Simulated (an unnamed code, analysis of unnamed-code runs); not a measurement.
# Charge state +1 of Al_i (6-fold void) in AlN (F-43m)

How does the lattice of AlN (F-43m) respond to Al_i (6-fold void) at charge +1, and which states lie at the filling edge? The model is a cell of 54 host atoms with 1 Al put in.

Program: the unnamed code. Level of theory: plane-wave PAW DFT, PBE; relaxation and single points of a defect supercell at fixed charge in a uniform background. Results are calculated unless marked as measured.

## (1) The starting structure

The cell holds 55 atoms: 28 Al and 27 N. Its edges and angles: a = 9.339 Å, b = 9.339 Å, c = 9.339 Å, α = 60.0°, β = 60.0°, γ = 60.0°. It derives from AlN (space group F-43m). Nearest the centre at fractional (0.875, 0.208, 0.208): Al55 at 0.00 Å, N2 at 1.83 Å, Al3 at 1.83 Å, Al7 at 1.83 Å, N40 at 1.83 Å, N44 at 1.83 Å, Al45 at 1.83 Å, Al1 at 2.86 Å. The cell carries charge +1.

Structure file:

```xyz
55
Lattice="0.0000 6.6037 6.6037 6.6037 0.0000 6.6037 6.6037 6.6037 0.0000" Properties=species:S:1:pos:R:3 pbc="T T T"
Al    0.0000    0.0000    0.0000
N     1.1006    1.1006    1.1006
Al    2.2012    2.2012    0.0000
N     3.3019    3.3019    1.1006
Al    4.4025    4.4025    0.0000
N     5.5031    5.5031    1.1006
Al    2.2012    0.0000    2.2012
N     3.3019    1.1006    3.3019
Al    4.4025    2.2012    2.2012
N     5.5031    3.3019    3.3019
Al    6.6037    4.4025    2.2012
N     7.7044    5.5031    3.3019
Al    4.4025    0.0000    4.4025
N     5.5031    1.1006    5.5031
Al    6.6037    2.2012    4.4025
N     7.7044    3.3019    5.5031
Al    8.8050    4.4025    4.4025
N     9.9056    5.5031    5.5031
Al    0.0000    2.2012    2.2012
N     1.1006    3.3019    3.3019
Al    2.2012    4.4025    2.2012
N     3.3019    5.5031    3.3019
Al    4.4025    6.6037    2.2012
N     5.5031    7.7044    3.3019
Al    2.2012    2.2012    4.4025
N     3.3019    3.3019    5.5031
Al    4.4025    4.4025    4.4025
N     5.5031    5.5031    5.5031
Al    6.6037    6.6037    4.4025
N     7.7044    7.7044    5.5031
Al    4.4025    2.2012    6.6037
N     5.5031    3.3019    7.7044
Al    6.6037    4.4025    6.6037
N     7.7044    5.5031    7.7044
Al    8.8050    6.6037    6.6037
N     9.9056    7.7044    7.7044
Al    0.0000    4.4025    4.4025
N     1.1006    5.5031    5.5031
Al    2.2012    6.6037    4.4025
N     3.3019    7.7044    5.5031
Al    4.4025    8.8050    4.4025
N     5.5031    9.9056    5.5031
Al    2.2012    4.4025    6.6037
N     3.3019    5.5031    7.7044
Al    4.4025    6.6037    6.6037
N     5.5031    7.7044    7.7044
Al    6.6037    8.8050    6.6037
N     7.7044    9.9056    7.7044
Al    4.4025    4.4025    8.8050
N     5.5031    5.5031    9.9056
Al    6.6037    6.6037    8.8050
N     7.7044    7.7044    9.9056
Al    8.8050    8.8050    8.8050
N     9.9056    9.9056    9.9056
Al    2.7516    7.1541    7.1541
```

Screening for the image-charge correction: ε∞ = 4.64, ε0 = 8.51, computed on the host (DFPT, PBEsol, on the r2SCAN cell), and a cell off the functional's own equilibrium shifts the ionic part.

The cell's shortest repeat is 9.3 Å.

## (2) Relaxing the atoms, PBE

Random displacements of about 0.05 Å break the site symmetry at the start, so that the relaxation can reach a distorted minimum if there is one. Forces are taken at the zone centre alone. The cell holds 1 electron fewer than the neutral one, with a uniform background that keeps it neutral on the whole.

qp1.relax_smeared/input.yaml

```yaml
crystal:
  lattice:
    - [0.0, 2.20124979, 2.20124979]
    - [2.20124979, 0.0, 2.20124979]
    - [2.20124979, 2.20124979, 0.0]
  atoms:
    - { symbol: Al, position: [0.0, 0.0, 0.0] }
    - { symbol: "N", position: [0.25, 0.25, 0.25] }
  supercell: [3, 3, 3]
  defects:
    - { interstitial: { symbol: Al, position: [0.875, 0.208333, 0.208333] } }
total_charge: 1
basis:
  ecutwfc: 420
  xc_grid: 2
hamiltonian:
  xc: pbe
  pseudopotentials: { kind: paw, paw: { folder: soft_1 } }
kpoints:
  mp_grid: { grid: [1, 1, 1] }
scf:
  occupations: { method: fermi_dirac, width: 0.01 }
  max_iter: 60
output:
  forces: true
  charged_corrections: { epsilon: 4.64, static_epsilon: 8.51 }
relax:
  f_tol: 0.01
  max_steps: 80
  random_displacement: { amplitude: 0.05, seed: 7006 }
checkpoint:
  write: "../qp1.relax_smeared.run"
  compress: false
  write_wavefunctions: true
  write_every: 100000
```

Command:

```
$ dft run input.yaml --threads 4 --pin off --max-ram 7536MiB --backend cpu --events-out ev --progress --plain --runs-dir out
```

Numbers of over 12 decimals in the logs are rounded to 6 here.

Log:

```text
[... repeated set-up lines and file paths are left out, and long positions are rounded to six places ...]
Engine: dft, x86_64-unknown-linux-gnu
Pseudopotentials: kind: paw
Pseudopotential: Al, paw, valence charge 3, recommended cutoff 420 eV (normal), soft_1/Al.paw
Pseudopotential: N, paw, valence charge 5, recommended cutoff 420 eV (normal), soft_1/N.paw
Functional definition: PBE
  parameter kappa = 0.804
  parameter beta = 0.066725
  exchange = pbe_x(kappa = kappa, mu = beta*pi^2/3)
  correlation = pbe_c(beta = beta)
Crystal: 55 atoms, lattice volume = 575.972 Å³
Basis set: ecut = 420 eV, 11191 PW (Γ), exchange–correlation on 128×128×128 points (8 copies of the dense FFT grid, shifted against one another)
Bands: 164, of which v1, the nominal top of the filled ones, is band 109 counted from 1 (108 counted from 0)
Symmetry: 1 space group operations
k-points: 1
Non-local potential: Al, projectors of the file, l = 0: 2, l = 1: 2, l = 2: 1
Non-local potential: N, projectors of the file, l = 0: 2, l = 1: 2, l = 2: 1
PAW form: soft (Blöchl's): semilocal exchange-correlation on the pseudo side does not see the compensation charge
PAW one-centre angular grid: Al, 110 points (default); XC on 64 Gauss nodes
PAW one-centre angular grid: N, 110 points (default); XC on 64 Gauss nodes
Initial density: superposition of atomic densities (chi_scale 0.1, normalization cell, long waves kept (reshape's long-wave potential 0.14 eV rms))
Initial wavefunctions: pseudopotential atomic-orbital guess
Functional: x = pbe(κ = 0.804, μ = 0.219515), c = pbe(β = 0.066725)
SCF iter   1: F=—  HF=-25522.410145 eV  |F-HF|=—  |Δ(HF+E_count)|=         —  Δρ=1.43e-1  dr2=1.48e2  ethr=3.10e-3  ⟨swp⟩=6.0  Hψ=755  notcnv=0  defer=26
preconditioner: auto → Resta (q_TF=auto, 2.320 Å⁻¹)  ε∞=3.7  [insulator: Δε(μ)=2.020 eV  Ē_g=13.979 eV  σ=0.010 eV  W_gap=1.00  n_scr=112 (ndim 8)  ℏωp=22.8 eV  f_vac=0.000  D(μ)=0.00/eV (n_scr^D=0)  ε∞_Penn≈3.7]
SCF iter   2: F=—  HF=-25482.838677 eV  |F-HF|=—  |Δ(HF+E_count)|=    3.96e1  Δρ=5.15e-2  dr2=1.89e1  ethr=3.10e-3  ⟨swp⟩=3.0  Hψ=310  notcnv=0  defer=49
SCF iter   3: F=—  HF=-25477.790796 eV  |F-HF|=—  |Δ(HF+E_count)|=    5.05e0  Δρ=1.76e-2  dr2=1.37e0  ethr=3.10e-3  ⟨swp⟩=3.0  Hψ=234  notcnv=0  defer=49
SCF iter   4: F=—  HF=-25477.682128 eV  |F-HF|=—  |Δ(HF+E_count)|=   1.09e-1  Δρ=1.95e-3  dr2=1.55e-2  ethr=6.30e-4  ⟨swp⟩=3.0  Hψ=304  notcnv=0  defer=49
SCF iter   5: F=—  HF=-25477.692965 eV  |F-HF|=—  |Δ(HF+E_count)|=   1.08e-2  Δρ=4.18e-4  dr2=9.53e-4  ethr=7.09e-6  ⟨swp⟩=3.0  Hψ=204  notcnv=0  defer=49
SCF iter   6: F=—  HF=-25477.694170 eV  |F-HF|=—  |Δ(HF+E_count)|=   1.20e-3  Δρ=1.13e-4  dr2=6.98e-5  ethr=4.37e-7  ⟨swp⟩=2.0  Hψ=278  notcnv=0  defer=49
SCF iter   7: F=—  HF=-25477.694174 eV  |F-HF|=—  |Δ(HF+E_count)|=   3.92e-6  Δρ=2.37e-5  dr2=3.07e-6  ethr=3.20e-8  ⟨swp⟩=2.0  Hψ=224  notcnv=0  defer=49
SCF iter   8: F=-25477.694173 eV  HF=-25477.694174 eV  |F-HF|=5.37e-8  |Δ(HF+E_count)|=   2.27e-7  Δρ=4.83e-6  dr2=1.28e-7  ethr=1.15e-9  ⟨swp⟩=4.0  Hψ=387  notcnv=0
SCF 1 converged in 8 iterations: F = -25477.694173 eV  dr2 = 1.28e-7
  greatest PAW one-centre occupation: 0.803 electrons in one spin orbital (limit 2), on the N atom at site 1 (counted from 0), in its partial waves of l = 0
relax step   1: F+E_penalty+E_count = -25477.69417349 eV  Δ(F+E_penalty+E_count) = +0.000e0 eV  max|allowed force component| = 1.366e1 eV/Å  Δτ_max = 0.0000 Å  (8 SCF iters, dr2 threshold 2.50e-6 eV, accepted)
[... the SCF cycles and remarks between the steps are left out from here to the last step ...]
relax step   2: F+E_penalty+E_count = -25484.41152766 eV  Δ(F+E_penalty+E_count) = -6.717e0 eV  max|allowed force component| = 5.745e0 eV/Å  Δτ_max = 0.1978 Å  (6 SCF iters, dr2 threshold 1.00e-4 eV, accepted)
relax step   3: F+E_penalty+E_count = -25486.55255523 eV  Δ(F+E_penalty+E_count) = -2.141e0 eV  max|allowed force component| = 1.128e0 eV/Å  Δτ_max = 0.1670 Å  (6 SCF iters, dr2 threshold 1.00e-4 eV, accepted)
relax step   4: F+E_penalty+E_count = -25487.01164468 eV  Δ(F+E_penalty+E_count) = -4.591e-1 eV  max|allowed force component| = 7.995e-1 eV/Å  Δτ_max = 0.2000 Å  (6 SCF iters, dr2 threshold 7.95e-5 eV, accepted)
relax step   5: F+E_penalty+E_count = -25487.39751816 eV  Δ(F+E_penalty+E_count) = -3.859e-1 eV  max|allowed force component| = 6.501e-1 eV/Å  Δτ_max = 0.1913 Å  (6 SCF iters, dr2 threshold 3.99e-5 eV, accepted)
relax step   6: F+E_penalty+E_count = -25487.78744981 eV  Δ(F+E_penalty+E_count) = -3.899e-1 eV  max|allowed force component| = 6.490e-1 eV/Å  Δτ_max = 0.1952 Å  (6 SCF iters, dr2 threshold 1.00e-4 eV, accepted)
relax step   7: F+E_penalty+E_count = -25488.20973647 eV  Δ(F+E_penalty+E_count) = -4.223e-1 eV  max|allowed force component| = 8.135e-1 eV/Å  Δτ_max = 0.2000 Å  (7 SCF iters, dr2 threshold 1.00e-4 eV, accepted)
relax step   8: F+E_penalty+E_count = -25488.02093482 eV  Δ(F+E_penalty+E_count) = +1.888e-1 eV  max|allowed force component| = 1.391e0 eV/Å  Δτ_max = 0.1940 Å  (6 SCF iters, dr2 threshold 1.00e-4 eV, rejected (line search))
relax step   9: F+E_penalty+E_count = -25488.43632744 eV  Δ(F+E_penalty+E_count) = -2.266e-1 eV  max|allowed force component| = 1.690e-1 eV/Å  Δτ_max = 0.0730 Å  (8 SCF iters, accepted)
relax step  10: F+E_penalty+E_count = -25488.44581515 eV  Δ(F+E_penalty+E_count) = -9.488e-3 eV  max|allowed force component| = 4.761e-2 eV/Å  Δτ_max = 0.0096 Å  (5 SCF iters, dr2 threshold 1.79e-6 eV, accepted)
relax step  11: F+E_penalty+E_count = -25488.44652162 eV  Δ(F+E_penalty+E_count) = -7.065e-4 eV  max|allowed force component| = 1.508e-2 eV/Å  Δτ_max = 0.0029 Å  (6 SCF iters, dr2 threshold 1.42e-7 eV, accepted)
SCF iter   1: F=—  HF=-25488.446046 eV  |F-HF|=—  |Δ(HF+E_count)|=         —  Δρ=8.71e-5  dr2=4.21e-5  ethr=4.05e-7  ⟨swp⟩=4.0  Hψ=380  notcnv=0  defer=49
SCF iter   2: F=—  HF=-25488.446626 eV  |F-HF|=—  |Δ(HF+E_count)|=   5.79e-4  Δρ=2.93e-5  dr2=5.60e-6  ethr=1.93e-8  ⟨swp⟩=2.0  Hψ=274  notcnv=0  defer=49
SCF iter   3: F=—  HF=-25488.446625 eV  |F-HF|=—  |Δ(HF+E_count)|=   8.80e-7  Δρ=1.56e-5  dr2=1.38e-6  ethr=2.57e-9  ⟨swp⟩=2.0  Hψ=197  notcnv=0  defer=49
SCF iter   4: F=-25488.446625 eV  HF=-25488.446625 eV  |F-HF|=1.55e-8  |Δ(HF+E_count)|=   1.51e-7  Δρ=2.98e-6  dr2=5.88e-8  ethr=4.59e-11  ⟨swp⟩=2.0  Hψ=474  notcnv=0
SCF 12 converged in 4 iterations: F = -25488.446625 eV  dr2 = 5.88e-8
relax step  12: F+E_penalty+E_count = -25488.44662454 eV  Δ(F+E_penalty+E_count) = -1.029e-4 eV  max|allowed force component| = 2.651e-3 eV/Å  Δτ_max = 0.0012 Å  (4 SCF iters, accepted)
NSCF: frozen V_eff on 1 k-points
the band table was solved once a step of the walk had ended and its energy, with any forces and stress, was formed, with the checks that follow a solve (881 applications of the Hamiltonian). They found nothing against the state; [...]
SCF converged after 4 iterations
Free energy (F): -25488.446625 eV
Harris-Foulkes:  -25488.446625 eV  (|F-HF|=1.55e-8)
Internal energy: -25488.446625 eV  (E = F + TS)
E sigma→0 (E₀):  -25488.446625 eV
Fermi energy:    11.045055 eV
--- Per-component energies (eV) ---
  E_band       = 443.512575
  E_kinetic    = 4262.898619
  E_local      = -5730.896129  (includes V_loc(G=0)·N_el)
  E_nonlocal   = 1214.701488
  E_hartree    = 2131.938362
  E_xc         = -2708.252934
  E_vxc        = -2912.862493  (∫ρ·V_xc dr)
  E_paw        = -16611.612545  (= ΣΔE_a)
  E_vpaw       = -654.227945  (= ΣTr[D̂ρ^β])
  E_aug_tail   = 0.023127  (compensation charges beyond the density's cutoff)
  E_ewald      = -8047.246612
  E_smearing   = -0.000000  (= −TS)
  E_closure    = 0.000000  (closes the sum)
  E_deformation_potential = 17.246081  (in the stress; not in F)
  Σ components = -25488.446625   (vs F -25488.446625, Δ=0.00e0)
--- Forces (eV/Å), atoms counted from 1 ---
  atom   1  Al     0.00040577    -0.00000851     0.00007294
  atom   2  N      0.00000266     0.00007169     0.00066095
  atom   3  Al     0.00037610    -0.00053381     0.00051507
  [... 3 atoms left out ...]
  atom   7  Al    -0.00001541    -0.00004633    -0.00057883
  [... 30 atoms left out ...]
  atom  38  N     -0.00026344    -0.00008941     0.00049290
  atom  39  Al     0.00001866     0.00031813     0.00030710
  atom  40  N      0.00011116     0.00034472     0.00044926
  [... 3 atoms left out ...]
  atom  44  N     -0.00008420     0.00016966     0.00059921
  atom  45  Al    -0.00036457     0.00013449     0.00059994
  [... 9 atoms left out ...]
  atom  55  Al     0.00037141     0.00007874     0.00044940
  max |Σ_I F_I| component: 2.01e-5 eV/Å
--- Charged-cell corrections in eV (Makov–Payne, q = +1.000 e, ε = 8.510) ---
  F (periodic)     = -25488.446625  (uncorrected; the corrections below are reported, never added to it)
  E_corr1          = +0.293696  (monopole, q²α_M/2εL)
  F Makov-Payne    = -25488.152929  (F + E_corr1; no measured alignment; for a localised charge, not one spread in a band: unchecked)
  no potential alignment in this run, which stands beside a crystal: run the host's input off dft write-host-input, and read the two finished runs by dft place-levels (neither reads a slab, a wire or a sheet, whose cell leaves a vacuum)
--- Band table (eV) ---
  k-point 0: bands = ["-8.2808", "-7.2357", "-6.8672", "-6.8672", [... 156 left out ...] "17.3702", "18.0517", "18.0518", "18.0519"]
--- Relaxed structure (12 steps of the walk, 11 accepted, 0 SCFs on fresh bases) ---
  F+E_penalty+E_count = -25488.44662454 eV   max|allowed force component| = 2.651e-3 eV/Å
  atoms:
    - { symbol: Al, position: [0.019085, -0.017601, -0.016372] }
    - { symbol: N, position: [0.074204, 0.086793, 0.088039] }
    - { symbol: Al, position: [0.019080, -0.017602, 0.351965] }
    [... 3 atoms left out ...]
    - { symbol: Al, position: [0.019083, 0.350722, -0.016361] }
    [... 30 atoms left out ...]
    - { symbol: N, position: [0.755152, 0.086795, 0.088035] }
    - { symbol: Al, position: [0.650751, -0.017602, 0.351959] }
    - { symbol: N, position: [0.755151, 0.086795, 0.407089] }
    [... 3 atoms left out ...]
    - { symbol: N, position: [0.755156, 0.405844, 0.088037] }
    - { symbol: Al, position: [0.650761, 0.350717, 0.351965] }
    [... 9 atoms left out ...]
    - { symbol: Al, position: [0.834916, 0.166554, 0.167799] }
```

It took 14 s on 4 threads of Intel Xeon 6975P-C (Granite Rapids), shared host; peak memory 0.71 GiB.

Relaxation path:

```tsv
step	energy less that of the first step (eV)	largest force component (eV/Å)
1	0.0000	13.6571
2	-6.7174	5.7446
3	-8.8584	1.1275
4	-9.3175	0.7995
5	-9.7033	0.6501
6	-10.0933	0.6490
7	-10.5156	0.8135
8	-10.3268	1.3906
9	-10.7422	0.1690
10	-10.7516	0.0476
11	-10.7523	0.0151
12	-10.7525	0.0027
```

Relaxation step 8 was tried and not accepted.

The atoms that moved most (Å, from the sites as typed, ahead of the random displacement, the mean shift of all atoms taken out):

```tsv
atom	dx	dy	dz	length
Al55	-0.540	-0.540	-0.540	0.936
Al3	0.010	0.241	0.010	0.241
Al45	0.241	0.010	0.010	0.241
Al7	0.010	0.010	0.241	0.241
Al39	0.010	0.010	-0.221	0.222
Al1	-0.221	0.010	0.010	0.222
Al43	0.010	-0.221	0.010	0.222
N38	0.057	0.057	0.057	0.099
```

The largest force component ends at 0.0027 eV/Å, within the tolerance of 0.01 eV/Å. The energy fell by 10.75 eV, counted from the randomly displaced start.

Neighbours of Al55 at the end:

```tsv
atom	distance (Å)
N38	1.825
N2	1.825
N40	1.825
N44	1.825
Al39	2.432
Al1	2.432
Al43	2.432
Al45	2.432
Al3	2.432
Al7	2.432
```

(Continued in part 2 of 2.)

[Logs are printed without paths, hosts, clocks, repeated set-up lines and the standing remarks that a program may print on its own settings, such as how far it seeks lower states.]

[Hosts, paths, dates, database ids (printed as entryN), source tags and the programs' standing remarks are cut or masked in the printed files.]

[A defect's name tells the site on which it was built; relaxed atoms can leave that site.]

[For some hosts the program warned that the k-mesh of the response run may be too coarse for force constants and the static dielectric constant; such warnings are not shown here.]
